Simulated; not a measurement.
# Bloch–Grüneisen resistivity of copper at 100 K from its value at 300 K

A designer who cools a copper conductor wants to know how far its resistance will fall. If the resistivity is known at room temperature, the Bloch–Grüneisen law carries it to a lower temperature with one further input, a Debye temperature. Here we take fcc copper from 300 K to 100 K.

## From the Boltzmann equation to the law

The lowest-order variational solution of the Boltzmann equation assumes that the field shifts the Fermi distribution rigidly. For scattering by phonons it gives

$$
\rho(T)=C\,T\int_0^\infty \frac{d\omega}{\omega}\,\alpha^2F_{tr}(\omega)\,\frac{x^2}{(e^x-1)(1-e^{-x})},\qquad x=\frac{\hbar\omega}{k_BT}.
$$

The constant $C$ holds the electronic density of states and velocities and does not depend on temperature. The function $\alpha^2F_{tr}$ is the phonon spectrum weighted by the coupling and by how much each collision degrades the current.

Three approximations fix its shape.

1. **Spherical Fermi surface.** A phonon of wavevector $q$ turns an electron through an angle $\theta$ with $q=2k_F\sin(\theta/2)$. The solid angle available is then proportional to $q\,dq$, and $1-\cos\theta=q^2/2k_F^2$.
2. **Longitudinal phonons only, without Umklapp.** With a screened potential taken as constant, the squared matrix element goes as $q^2/\omega$.
3. **Debye dispersion.** With $\omega\propto q$, the matrix element contributes one power of $q$. The spectrum ends at $k_B\Theta/\hbar$.

Together these give $\alpha^2F_{tr}\propto\omega^{1+1+2}=\omega^4$ up to the cutoff. Changing the variable from $\omega$ to $x$ yields

$$
\rho(T)=A\left(\frac{T}{\Theta}\right)^5J_5\!\left(\frac{\Theta}{T}\right),\qquad
J_5(y)=\int_0^y\frac{x^5\,dx}{(e^x-1)(1-e^{-x})}.
$$

At high temperature $J_5\to y^4/4$ and $\rho\propto T$. At low temperature $J_5$ tends to a constant and $\rho\propto T^5$. The prefactor $A$ drops out of a ratio:

$$
\frac{\rho(T)}{\rho(T_0)}=\left(\frac{T}{T_0}\right)^5\frac{J_5(\Theta/T)}{J_5(\Theta/T_0)}.
$$

## The inputs for copper

Both the resistivity at 300 K and the Debye temperature are computed values. The latter is the cutoff of a Debye spectrum with the same mean square frequency as the computed phonons. Starting structures of one or more of the runs came from the Crystallography Open Database. In the table, $\lambda_{tr}$ is the transport coupling constant, twice the integral of $\alpha^2F_{tr}/\omega$.

| quantity | symbol | value | unit | origin |
| --- | --- | --- | --- | --- |
| Debye temperature from the second moment of the phonon spectrum | $\Theta$ | 313 | K | computed [1] |
| resistivity at 300 K | $\rho(T_0)$ | 1.819 | µΩ cm | computed [1] |
| temperature of the anchor | $T_0$ | 300 | K | chosen condition |
| temperature asked for | $T$ | 100 | K | chosen condition |
| meshes of the full calculation: k mesh of the density; phonon wavevectors solved; fine mesh of the Fermi-surface sums (the scattering mesh) | $\text{meshes}$ | 24×24×24; 6×6×6; 36×36×36 | – | computed [1] |
| mean resistivity at 300 K on a scattering mesh of half the divisions, relative to the full mesh (a gauge of the mesh error) | $\delta_{mesh}$ | 0.49 | % | computed [1] |
| volume per atom of the cell used | $V_{calc}$ | 11.96 | Å³ | computed [1] |
| volume per atom of the measured cell | $V_{exp}$ | 11.81 | Å³ | cell of a diffraction study, from a crystallographic database (temperature not stated) |
| size of the change of λ_tr between the two finest scattering meshes | $\delta\lambda_{tr}$ | 1.5 | % | computed [1] |

[1] Computed: unnamed code, DFT PBE, scalar-relativistic, plane waves, PAW.

## Working the numbers

The upper limits of the two integrals are

$$
y_0=\frac{\Theta}{T_0}=\frac{313\ \text{K}}{300\ \text{K}}=1.043,\qquad
y=\frac{\Theta}{T}=\frac{313\ \text{K}}{100\ \text{K}}=3.130.
$$

For the larger limit we tabulate the integrand at nine equally spaced points.

integrand of J₅ at nine equally spaced points up to y (pure mathematics):

| x | x⁵/[(eˣ − 1)(1 − e⁻ˣ)] |
| --- | --- |
| 0 | 0 |
| 0.3912 | 0.05913 |
| 0.7825 | 0.4554 |
| 1.174 | 1.444 |
| 1.565 | 3.138 |
| 1.956 | 5.495 |
| 2.348 | 8.333 |
| 2.739 | 11.39 |
| 3.130 | 14.36 |

Simpson's rule, with a spacing of $y/8$, gives

$$
J_5(y)=\frac{3.130}{24}\big[0+4(0.05913+1.444+5.495+11.39)+2(0.4554+3.138+8.333)+14.36\big]=14.58,
$$

and a fine trapezoid rule gives the same value. For the smaller limit, expanding the integrand in powers of $x$ and integrating term by term is enough:

$$
J_5(y_0)=\frac{y_0^4}{4}-\frac{y_0^6}{72}+\frac{y_0^8}{1920}=0.2787.
$$

The ratio of the resistivities follows:

$$
\frac{\rho(T)}{\rho(T_0)}=\left(\frac{100}{300}\right)^5\frac{14.58}{0.2787}=0.2153.
$$

Linear behaviour would have given one third, and the $T^5$ law $(1/3)^5$. The result lies much nearer the linear limit, because at 100 K a good part of the phonon spectrum is still excited.

The resistivity at 100 K and the factor gained by cooling are

$$
\rho(T)=1.819\ \mu\Omega\,\text{cm}\times0.2153=0.392\ \mu\Omega\,\text{cm},\qquad
g=\frac{1}{0.2153}=4.64.
$$

## Comparison with the full solution

The reference is the ratio of two full Boltzmann solutions, using the computed phonon spectrum and matrix elements at the PBE level. It is not a measurement. Since it shares its phonons with our $\Theta$, it tests the form of the law and not the quality of those phonons.

| quantity | by hand | reference | unit | hand value less reference |
| --- | --- | --- | --- | --- |
| ratio of the resistivities | 0.2153 | 0.222 (a) | – | −0.0067 (−3.0 %) |

(a) Full calculation, as in [1].

Relative to the full calculation, the law falls slightly too far, by 3.0 %. Whether it also falls too far for real copper is a separate question, which this comparison cannot answer. The scattering mesh is not the likely cause. Halving it moves the resistivity at 300 K by only 0.49 %, and the run's own mesh test, which the resistivity fails at much lower temperature, is passed at 100 K.

The small miss is what remains of two larger errors. The first lies in the assumed spectrum. With the computed spectrum in place of $\omega^4$, the same lowest-order solution gives a ratio of about 0.24, so the law lies roughly 10 % below the formula it was derived from. The logarithmic slope of the integral shows what this means for $\Theta$. The slope,

$$
\frac{d\ln J_5}{d\ln y}=\frac{y^6}{(e^y-1)(1-e^{-y})\,J_5(y)},
$$

is about 3.1 at 100 K and 3.9 at 300 K, so the ratio changes by about −0.8 % for each 1 % added to $\Theta$. Closing the gap to 0.24 would take an effective $\Theta$ lower by well over a tenth. A likely reason is the weight of the softer modes: in the full calculation the two lower phonon branches, mostly transverse and left out of the law, carry roughly 70 % of the electron–phonon coupling.

The second error, the rigid-shift assumption, has the opposite sign. Against the full solution it overestimates the resistivity by roughly 12 % at 100 K but only about 4 % at 300 K, which raises the ratio by some 8 %. The close agreement therefore rests largely on cancellation. Copper's Fermi surface, with necks that touch the zone boundary, gives no reason to expect a sphere to do this well in detail.

## Using the factor

For a thick, pure copper line, whose dimensions hardly change on cooling, the law with the computed $\Theta$ predicts that the resistance falls by the factor 4.64. At fixed current the voltage drop and the Joule heat would fall by the same factor.

The 3.0 % miss is not the error of this prediction for a real line, because an error in the computed phonons enters the law and the reference alike. The table gives a hint of its direction. The cell used has a larger volume per atom than the measured one, whose temperature is not stated, and a stretched lattice usually has softer phonons. The computed $\Theta$ may therefore be too low, which makes the ratio too high and the gain too small. By the slope found above, a $\Theta$ too low by a few per cent would be enough to offset the miss, and a larger error would reverse its sign. A margin of ten per cent in sizing the conductor covers the difference from the full calculation, but no measured ratio is used here to show that it covers the whole error. Where the factor matters, the resistance should be measured at both temperatures.

The absolute resistivity also carries any error of the computed anchor in full, so a measured room-temperature value of the actual conductor should replace it where one exists. That corrects the anchor but not the ratio.

A thin line gains less, because scattering from surfaces, grain boundaries and impurities hardly depends on temperature. If this adds a constant $\rho_r$ to both resistivities, the factor becomes

$$
g'=\frac{\rho(T_0)+\rho_r}{\rho(T)+\rho_r}.
$$

A constant part only a tenth as large as $\rho(T)$ already lowers the gain by about 7 %, more than twice the law's difference from the full calculation. For narrow interconnects $\rho_r$ has to be measured, for instance from the resistance at a few kelvin.

Thermometry is less forgiving. Near 100 K the law gives $\rho$ rising roughly as $T^2$, since $5-3.1\approx2$. An error of 3 % in the resistivity ratio, the size of the law's difference from the full calculation, then means about 1.5 K in the inferred temperature. For a real wire the error also depends on how good the computed $\Theta$ is, and it may be larger. A copper resistance thermometer therefore needs a calibration point near its working temperature.

Measured cost of this study's runs, whether or not they are used above (PBE, Cu, 1 atom, cutoff 420 eV), all on 4 threads of Arm Neoverse V1, shared host:

| run | k-mesh | q-mesh | dense mesh | wall time |
| --- | --- | --- | --- | --- |
| cell relaxation | 14×14×14 | – | – | 1.7 s |
| DFPT phonons and electron-phonon coupling | 24×24×24 | 6×6×6 | 36×36×36 | 26 min |
